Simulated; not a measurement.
# Cu_Zr in ZrO2 (P2_1/c), charge −2, part 2 of 2

Wanted: the geometry of Cu_Zr at charge −2 in ZrO2 (P2_1/c), and the states that it brings. We take a cell of 96 host atoms with 1 Zr taken out and 1 Cu put in.

Plane-wave PAW DFT, r2SCAN; relaxation and single points of a defect supercell at fixed charge in a uniform background.

So far: The structure; Relaxation, r2SCAN.

**3. Levels and charges at this geometry**

Level of this step: plane-wave PAW DFT, r2SCAN; single point of a charged defect supercell on the structure relaxed with r2SCAN; PAW set soft_1.

Defect states can disperse in a cell of this size, so the energy is taken again at a 2×2×2 shifted mesh, on the relaxed structure. This run also reports how far each state near the gap is spread, and the spin density at the nuclei.

The sampling is now a 2×2×2 shifted mesh.

The input, qm2_M1.point/input.yaml:

```yaml
crystal:
  checkpoint: "../qm2_M1.relax.run"
  host: checkpoint
total_charge: -2
basis:
  ecutwfc: 500
  xc_grid: 2
hamiltonian:
  xc: r2scan
  pseudopotentials: { kind: paw, paw: { folder: soft_1 } }
kpoints:
  mp_grid: { grid: [2, 2, 2], shift: [0.5, 0.5, 0.5] }
magnetization:
  spin_polarized: true
  initial_magnetization: 1
  spin_locking: { lock_magnetization: hard }
scf:
  occupations: { method: fermi_dirac, width: 0.01 }
  max_iter: 60
output:
  forces: true
  eigenvalues: true
  charged_corrections:
    epsilon: [[5.41, 0.0, 0.17], [0.0, 5.46, 0.0], [0.17, 0.0, 5.06]]
    static_epsilon: [[24.57, 0.0, 1.56], [0.0, 22.75, 0.0], [1.56, 0.0, 17.9]]
    defect_position: [0.638072, 0.521056, 0.60488]
  eigenstates: { localisation: true }
  populations: true
  efg: {}
  band_densities: [{ bands: [v1, v1] }, { bands: [c1, c1] }]
  write_density: true
  write_potential: true
  volumetric_format: npy
  elf: true
checkpoint:
  read: "../qm2_M1.relax.run"
  write: "../qm2_M1.point.run"
  compress: false
  write_wavefunctions: false
  write_every: 100000
```

Command:

```sh
dft run input.yaml --threads 5 --pin off --max-ram 37683MiB --backend cuda --events-out ev --progress --plain --runs-dir out
```

Numbers of over 12 decimals in the logs are rounded to 6 here.

The log of the run:

```text
[...]
crystal.checkpoint: the structure is that of <dir>, a `relax` run, at its step 9: its result, under r2scan at a charge of -2 e; 96 atoms read, 1 with a starting moment; crystal.structure_sha256 for this input is
Zr: output.efg is read without spin–orbit coupling, which moves field gradients at and beside such atoms by some per cent and up to a factor of two; PAW files take it under magnetization.noncollinear and magnetization.spin_orbit
[...]
concurrent solve slots: 4 of 5 are kept, ahead of what memory takes: no pass of the eigensolver takes more rounds on 4
[...]
GPU FFT provider: cuFFT
GPU libraries: cuBLAS 13.8.2, cuFFT 12.4.0, cuSOLVER 12.3.4
Crystal: 96 atoms, lattice volume = 1132.759 Å³
Basis set: ecut = 500 eV, 28759 PW (Γ), exchange–correlation on 160×160×160 points (8 copies of the dense FFT grid, shifted against one another)
Bands: 485, of which v1, the nominal top of the filled ones, is band 389 counted from 1 (388 counted from 0)
Symmetry: 1 space group operations
[...]
k-points: 4 of 8 (time reversal used)
[...]
Stability of the state it starts from, as read at its close in the collinear treatment: not read, because the mixer in use, unlike msr1, does not test its closes by its own steps (another_mixer); its run was given moments
Starting moments: Σ|m| = 1 μB on 1 of 96 sites; this step starts from the density that it was given
[...]
GPU buffer pool allocated for 512000 grid points (all kernels)
[...]
SCF iter   5: F=-173227.169453 eV  HF=-173227.169453 eV  |F-HF|=9.28e-9  |Δ(HF+E_count)|=   5.13e-8  Δρ=1.10e-6 (↑1.05e-6 ↓1.10e-6)  dr2=2.96e-8  dr2_τ=4.84e-10  dr2_m=1.34e-10  M=1.000 μB ∫|m|=1.109 μB  ethr=1.29e-11  ⟨swp⟩=11.2  Hψ=23862  notcnv=0
SCF 1 converged in 5 iterations: F = -173227.169453 eV  dr2 = 2.96e-8
[...]
this state was not tested for a lower state beside it, because the mixer in use, unlike msr1, does not test its closes by its own steps (another_mixer; see scf.mixing.algorithm and scf.lower_state_search)
SCF converged after 5 iterations
Magnetization: 1.0000 μB (389.0000 up, 388.0000 down)
Absolute magnetization: 1.1042 μB (∫|ρ↑−ρ↓|, with the PAW one-centre terms)
[...]
Per-site moments (μB) at R_I (Å): [(-0.00147551, 0.828024), (-3.288580413156565e-5, 0.846053), (9.439045840330567e-5, 0.847693), [... 93 left out ...]
Free energy (F): -173227.169453 eV
[...]
Internal energy: -173227.169453 eV  (E = F + TS)
E sigma→0 (E₀):  -173227.169453 eV
Fermi energy:    11.727369 (↑ 12.397057, ↓ 11.727369) eV
[...]
--- Forces (eV/Å), atoms counted from 1 ---
  atom   1  Zr     0.00509612     0.00920855     0.00069201
  atom   2  Zr    -0.00150403    -0.00449700     0.00083070
  [... 21 atoms left out ...]
  atom  24  O     -0.00372890    -0.00685064     0.00575535
  [... 33 atoms left out ...]
  atom  58  O      0.00275599     0.00179599    -0.00077196
  [... 9 atoms left out ...]
  atom  68  O      0.00242915     0.00307887     0.00502033
  [... 8 atoms left out ...]
  atom  77  O     -0.00978598     0.00441354    -0.00644625
  [... 8 atoms left out ...]
  atom  86  Zr    -0.00096960     0.00541322     0.00679976
  [... 1 atom left out ...]
  atom  88  Cu    -0.00311980     0.01253691    -0.00484286
  [... 1 atom left out ...]
  atom  90  O      0.00989885    -0.00860004    -0.00572368
  atom  91  O     -0.00076382    -0.00687027     0.00041897
  [... 1 atom left out ...]
  atom  93  O      0.00094673    -0.00145462    -0.00018813
  [... 3 atoms left out ...]
  max |Σ_I F_I| component: 1.13e-3 eV/Å
--- PAW observables at the nuclei: V_zz in 10²¹ V/m², potentials from the cell's mean, atoms counted from 1 ---
  atom   1  Zr V_zz =    +6.241660   η = 0.6052   by run symmetry: allowed
            electrostatic potential = -5924.551476 V   contact ρ = 508398.996095 e/Å³   contact ρ_s (e/Å³): all electrons -0.048745, valence -0.051037
  [... 44 lines on atoms farther from the defect left out ...]
  atom  24  O  V_zz =    +4.370112   η = 0.3568   by run symmetry: allowed
[...]
atom  58  O  V_zz =    +1.628551   η = 0.2966   by run symmetry: allowed
[...]
atom  68  O  V_zz =    +0.971552   η = 0.5080   by run symmetry: allowed
[...]
atom  77  O  V_zz =    +1.521658   η = 0.1697   by run symmetry: allowed
[...]
atom  86  Zr V_zz =    +4.960437   η = 0.9168   by run symmetry: allowed
[...]
atom  88  Cu V_zz =   +23.253201   η = 0.2854   by run symmetry: allowed
[...]
atom  90  O  V_zz =    +2.344413   η = 0.3160   by run symmetry: allowed
[...]
atom  91  O  V_zz =    +2.603620   η = 0.1904   by run symmetry: allowed
[...]
atom  93  O  V_zz =    -3.468045   η = 0.2876   by run symmetry: allowed
[...]
F Makov-Payne    = n/a  (the rows are of the electrons' constant alone; dft place-levels tells what screens the charge)
[...]
--- Band table (eV; the first three rows and the last of 8) ---
[...]
[... further k-points left out ...]
--- Löwdin populations: 96 sites ---
  site symbol       q [e]    m [muB]
     0     Zr     10.4910    -0.0068
     1     Zr     10.4720    -0.0001
  [... 21 atoms left out ...]
    23      O      6.7653     0.1268
  [... 33 atoms left out ...]
    57      O      6.7626     0.0159
  [... 9 atoms left out ...]
    67      O      6.7779     0.0174
  [... 8 atoms left out ...]
    76      O      6.7386     0.0693
  [... 8 atoms left out ...]
    85     Zr     10.4542     0.0024
  [... 1 atom left out ...]
    87     Cu     17.7096     0.6437
  [... 1 atom left out ...]
    89      O      6.7658     0.0273
    90      O      6.8086     0.0793
  [... 1 atom left out ...]
    92      O      6.7336    -0.0005
  [... 3 atoms left out ...]
  spilling = 0.004265 (of n_electrons = 777.000000)
--- Band densities, each state counted as filled ---
  window                                       electrons  max residual (eV)  cut levels
  bands: [v1, v1]                    1.000000 + 1.000000             1.3e-4           0
  bands: [c1, c1]                    1.000000 + 1.000000             5.1e-5           0
```

Run time: 33 s. Hardware: 1 × NVIDIA H100 80GB HBM3 with 5 threads of AMD EPYC 7R13 (Zen 3), shared host; peak memory 4.1 GiB.

The column dr2 measures how far the density is from self-consistency, as an energy; F and HF (Harris–Foulkes) agree once it is small.

Under r2SCAN at a 2×2×2 shifted mesh the largest force component on this structure is 0.01 eV/Å.

From eigenstates.tsv, first k-point; energies on the run's zero. The participation number counts the atoms that a state is spread over, of 96; bands count from 0.

```csv
spin,band,energy (eV),occupation,participation,largest share on,share
down,382,9.720,1.00,12.0,Cu88,0.21
down,383,9.790,1.00,26.1,O90,0.11
down,384,9.803,1.00,28.8,O90,0.11
down,385,9.955,1.00,5.6,Cu88,0.34
down,386,10.315,1.00,1.8,Cu88,0.75
down,387,11.198,1.00,2.3,Cu88,0.64
down,388,12.256,0.00,2.1,Cu88,0.68
down,389,14.159,0.00,53.1,Zr4,0.04
down,390,14.269,0.00,60.2,Zr73,0.04
down,391,14.366,0.00,57.6,Zr4,0.04
down,392,14.443,0.00,45.7,Zr13,0.05
up,383,9.722,1.00,13.0,Cu88,0.17
up,384,9.779,1.00,26.0,O96,0.07
up,385,9.806,1.00,8.2,Cu88,0.31
up,386,9.866,1.00,13.3,Cu88,0.16
up,387,10.272,1.00,6.4,Cu88,0.32
up,388,10.661,1.00,3.2,Cu88,0.53
up,389,14.158,0.00,53.5,Zr4,0.04
up,390,14.267,0.00,60.4,Zr73,0.04
up,391,14.364,0.00,57.8,Zr4,0.04
up,392,14.441,0.00,45.6,Zr13,0.05
up,393,14.489,0.00,45.6,Zr74,0.06
```

Under r2SCAN at the first k-point of a 2×2×2 shifted mesh, the highest filled state is spin down, spread over 2 of 96 atoms, and the lowest empty one, 1.06 eV above it, is spin down, spread over 2 of 96 atoms.

Valence electrons by atom (Löwdin), nearest atoms first, with the excess over far atoms of the same element, which can also hold differences between inequivalent host sites (the log counts sites from 0):

```csv
atom,distance from the centre (Å),electrons,excess
Cu88,0.26,17.710,-
O90,2.07,6.766,0.025
O24,2.07,6.765,0.024
O91,2.07,6.809,0.068
O68,2.22,6.778,0.037
O77,2.31,6.739,-0.002
O58,2.37,6.763,0.022
O93,2.51,6.734,-0.007
```

The largest moments in the atoms' spheres: Cu88 0.69, O24 0.09, O91 0.06, O77 0.06, O90 0.02, O68 0.02 μB.

Contact couplings A = (2/3) μ0 ge μB gN μN ρs / (2S h), for each element's most abundant magnetic isotope:

```csv
atom,isotope,distance from the centre (Å),contact spin density (e/Å³),A (MHz)
Cu88,63Cu,0.26,-0.709,-124.7
O24,17O,2.07,0.601,-54.0
O91,17O,2.07,0.384,-34.5
O77,17O,2.31,0.260,-23.3
Zr14,91Zr,3.89,0.261,-16.1
O90,17O,2.07,0.142,-12.8
O68,17O,2.22,0.0916,-8.2
O58,17O,2.37,0.0782,-7.0
Zr1,91Zr,3.34,-0.0487,3.0
O21,17O,6.02,0.0186,-1.7
```

Spin density in the ab plane at fractional z = 0.605, through the centre, with atoms of Zr and O and Cu within 0.45 Å of it.

Ten even steps from '_' (0.0 e/Å³) to '@' (1.3 e/Å³), each cell a mean:
```
__________________________________________________________
__________________________________________________________
__________________________________________________________
__________________________________________________________
__________________________________________________________
__________________________________________________________
__________________________________________________________
__________________________________________________________
__________________________________________________________
__________________________________________________________
__________________________________..--::__________________
________________________________..++@@--__________________
__________________________________::::..__________________
____________________________..____________________________
__________________________________________________________
__________________________________________________________
__________________________________________________________
__________________________________________________________
__________________________________________________________
__________________________________________________________
__________________________________________________________
__________________________________________________________
__________________________________________________________
__________________________________________________________
```
Columns run along a (10.3 Å), rows up along b (10.5 Å). Atoms in or near the plane, at fractional coordinates: Zr at (0.36, 0.27), Zr at (0.14, 0.02), O at (0.46, 0.42), Zr at (0.37, 0.77), Zr at (0.14, 0.52), O at (0.46, 0.92), Zr at (0.86, 0.27), Zr at (0.64, 0.02), O at (0.97, 0.42), Zr at (0.86, 0.76), Cu at (0.62, 0.52), O at (0.97, 0.91).

ELF in the ab plane at fractional z = 0.605, through the centre, with atoms of Zr and O and Cu within 0.45 Å of it. It is the smooth field of the valence electrons, not physical close to the nuclei.

Ten even steps from '_' (0.01) to '@' (0.80), each cell a mean:
```
%%==**@@@@@@++______::##@@@@@@**==%%@@@@##::______--%%@@@@
@@##::--==::________::%%@@%%%%@@==::==--..________++@@@@%%
@@%%--______......__..++@@@@@@@@**..______....____--%%@@@@
%%++..______......--======**%%**::______......::==----**@@
::______________==@@@@@@**::..______________::##@@@@**::::
::::..__________++@@@@@@%%::::==--::________==@@@@@@@@--__
%%%%**--________::##%%%%++::##@@%%**..______::**%%@@**::==
@@@@%%==____..::::::--::..==@@@@@@**::__..::::::----..::%%
@@%%++::..__..--++==::__..++%%%%##==..__..==**++--..__--##
==----**%%**::::====::____..----::........--++**==..__..--
__::%%%%##@@**....::____________..::--::....::--..________
----%%**--%%%%..______::++++==....--++::....________--++++
%%==**@@@@@@++______::##@@@@@@**....::....________--%%@@@@
@@%%::--==::..______--%%@@%%@@@@==....____________++@@@@%%
@@@@--______......__..++%%@@@@@@++..______....____::##@@@@
%%++..______......==**====##%%**::________....--++++==**%%
::______________++@@@@@@**::....____________--%%@@@@##--::
::::..________..**@@%%@@%%::..----..________==@@@@@@@@--__
%%%%**--________::**%%%%==::##%%%%**::______..++%%%%**::==
@@@@%%==____..::::::::....++@@@@@@##--____::::::::..__--%%
@@%%++::..__..==++++::__..++%%@@##==....__::++++==..__--##
++----**##++::::====::____::====--++####--..==++==..__..--
__::%%%%##@@**....::____________++@@##%%%%--..::::________
::--%%**--@@%%..______::++**++::**%%--++@@++________::==++
```
Columns run along a (10.3 Å), rows up along b (10.5 Å). Atoms in or near the plane, at fractional coordinates: Zr at (0.36, 0.27), Zr at (0.14, 0.02), O at (0.46, 0.42), Zr at (0.37, 0.77), Zr at (0.14, 0.52), O at (0.46, 0.92), Zr at (0.86, 0.27), Zr at (0.64, 0.02), O at (0.97, 0.42), Zr at (0.86, 0.76), Cu at (0.62, 0.52), O at (0.97, 0.91).

Valence density in the ab plane at fractional z = 0.605, through the centre, with atoms of Zr and O and Cu within 0.45 Å of it. It is the smooth field of the valence electrons, not physical close to the nuclei.

Ten steps, logarithmic in the rise over the least value, from '0' (0 e/Å³) to '9' (34 e/Å³), each cell a mean:
```
32345420000124422454310000133
42122110000245532122100001255
42000000000235431000000001245
21000000112222210000001122223
00000000244431000000001344311
00000000245531000000002455420
11100000134421121000001344311
22100000112111232100001122111
22110001110001122100011110001
11233311110000011221111100000
01455531000000003675200000000
12455531000001114897300000011
32345420000124322565200000133
42122110000245531111000001256
42000000001235421000000001245
21000000123322210000001233222
00000000245431000000001354321
00000000245531000000002455420
11000000134321121000001243211
22100000111111232100001111011
22110001110001222110011110001
11233211110000111333211100000
01455431000000012455420000000
12455531000001113555420000001
```
Columns run along a (10.3 Å), rows up along b (10.5 Å). Atoms in or near the plane, at fractional coordinates: Zr at (0.36, 0.27), Zr at (0.14, 0.02), O at (0.46, 0.42), Zr at (0.37, 0.77), Zr at (0.14, 0.52), O at (0.46, 0.92), Zr at (0.86, 0.27), Zr at (0.64, 0.02), O at (0.97, 0.42), Zr at (0.86, 0.76), Cu at (0.62, 0.52), O at (0.97, 0.91).

From the caveats of place-levels on the r2SCAN run of this state at a 2×2×2 shifted mesh, each cut to its opening words:

- charge −2 (1 μB): it parts from the run at its places by a charge that spreads by about 2.8 Å along one vector (1.8 Å or more is wide), by its potential at epsilon [[5.41, 0, [...]
- charge −2 (1 μB): its displacements don't fall off away from the defect: farther atoms stand 0.017 Å off the host's places
- charge −2 (1 μB): flagged: stability check not made

**4. Summary of results**

```
charge                                                                 : −2
total moment                                                           : 1.00 μB, locked in the input
energy gained in the first finished relaxation of this state as set up : 3.21 eV, from the randomly displaced start
largest displacement from the ideal sites                              : 0.26 Å
neighbours of Cu88                                                     : O 1.92, O 2.09, O 2.10, O 2.14, O 2.29, O 2.38 Å
correction by place-levels, image charge and alignment (r2SCAN)        : 0.57 eV
move of Cu88 off its site                                              : 0.26 Å
highest filled state at the first k-point                              : spin down, spread over 2 of 96 atoms
lowest empty state at the first k-point                                : 1.06 eV above it, spin down, spread over 2 of 96 atoms
largest moment in an atom's sphere                                     : 0.69 μB on Cu88
largest contact hyperfine coupling                                     : -125 MHz (63Cu, Cu88)
```

**Reading.** At charge −2 the cell relaxes by 3.21 eV from its start (a figure that depends in part on that start) in its first finished relaxation; after the last one (r2SCAN) atoms stand up to 0.26 Å from the ideal sites; at the first k-point the highest filled state is spread over 2 of 96 atoms and the lowest empty one lies 1.06 eV above it. place-levels (r2SCAN) holds charge −2 at 1 μB, and puts (−1/−2) at 1.43 eV above the valence top, with a gap of 4.16 eV. The energy fell by 3.211 eV from the randomly displaced start; against the sites as typed, Cu88 ends farthest off, by 0.26 Å, once the mean shift is taken out. Against a neutral run at the same places, place-levels reads the difference in charge as wide (2.78 Å where it is widest against the cell, wide from 1.76 Å); the carrier so read can be that of either run. Limits: r2SCAN makes the gap too small and tends to spread out bound carriers.

[Logs are printed without paths, hosts, clocks, repeated set-up lines and the standing remarks that a program may print on its own settings, such as how far it seeks lower states.]

[Hosts, paths, dates, database ids (printed as entryN), source tags and the programs' standing remarks are cut or masked in the printed files.]

[A defect's name tells the site on which it was built; relaxed atoms can leave that site.]

[For some hosts the program warned that the k-mesh of the response run may be too coarse for force constants and the static dielectric constant; such warnings are not shown here.]
